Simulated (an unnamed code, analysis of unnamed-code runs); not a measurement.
# Calculated records

### Optical cycle of V_O in Na2WO4 (Fd-3m), charge +1

The cell holds 55 atoms: 16 Na, 8 W and 31 O. Cell: a = 9.089 Å, b = 9.089 Å, c = 9.089 Å, α = 90.0°, β = 90.0°, γ = 90.0°. It derives from Na2WO4 (space group Fd-3m). Nearest the centre at fractional (0.387, 0.387, 0.387): W24 at 1.86 Å, Na1 at 2.66 Å, Na9 at 2.67 Å, Na5 at 2.67 Å, O42 at 3.00 Å, O52 at 3.00 Å, O47 at 3.00 Å, O34 at 3.05 Å. The cell carries charge +1.

| Quantity | Value |
| --- | --- |
| method | plane-wave PAW DFT, r2SCAN; Delta-SCF with one electron moved between two levels, relaxation of all atoms (and 4 further levels or steps) |
| program | unnamed code and analysis of the unnamed code runs 0.2.0 |
| settings of one run | cutoff 500 eV, 1×1×1 k-mesh, smearing width 0.01 eV, host energy dense -2236.4 eV/atom, host miss at planned k 0.00247678 eV/atom, planned k 1x1x1 Gamma-centred, transition between two localised levels, KS gap 3.3609 eV, participation (2.62961, 2.59268), cell from the host's, relaxed in a run of its own |
| cost | 19 runs, 8.1 min in all on 4 threads of Intel Xeon Platinum 8488C (Sapphire Rapids), shared host (the runs of this entry) |
| notes | The cell carries charge +1 in a uniform background. The run is spin-polarised, with a total moment of 1.00 μB a cell (absolute 1.06). One k-point samples the zone, so gaps and level spacings can miss the band edges. The program’s warnings: band table not solved further and moment headroom below auto. One parabola misses the points of the upper and lower curves by much, through anharmonicity or a point on another state, so phonon energy and S are rough. In this cell S is near 15.3, so a zero-phonon line would hold about e^(−S) = 2.3e-7 of the band: a broad band without a visible line. What this leaves open: sampling at the zone centre alone can move energies of charged and open-shell states by tenths of an eV or more in cells of this size; r2SCAN makes the gap too small and tends to spread out bound carriers; spin–orbit coupling, which can matter with heavy atoms, is left out. |
| zero-phonon energy (r2SCAN) | 2.67 eV |
| vertical absorption | 2.95 eV |
| vertical emission | 2.40 eV |
| Stokes shift | 0.55 eV |
| ΔQ | 2.87 amu½ Å |
| Huang–Rhys factor on the line (ground state) | 15.3 |
| phonon energy of the effective mode | 17 meV |
| radiative lifetime | 11167 ns |

V_O at charge +1 has its zero-phonon energy at 2.67 eV under r2SCAN, with vertical energies of 2.95 eV up and 2.40 eV down. From the lower to the upper state's minimum the largest moves are about 0.16 Å, by W24, 2.0 Å from the defect's centre.

[Hosts, paths, dates, database ids (printed as entryN), source tags and the programs' standing remarks are cut or masked in the printed files.]
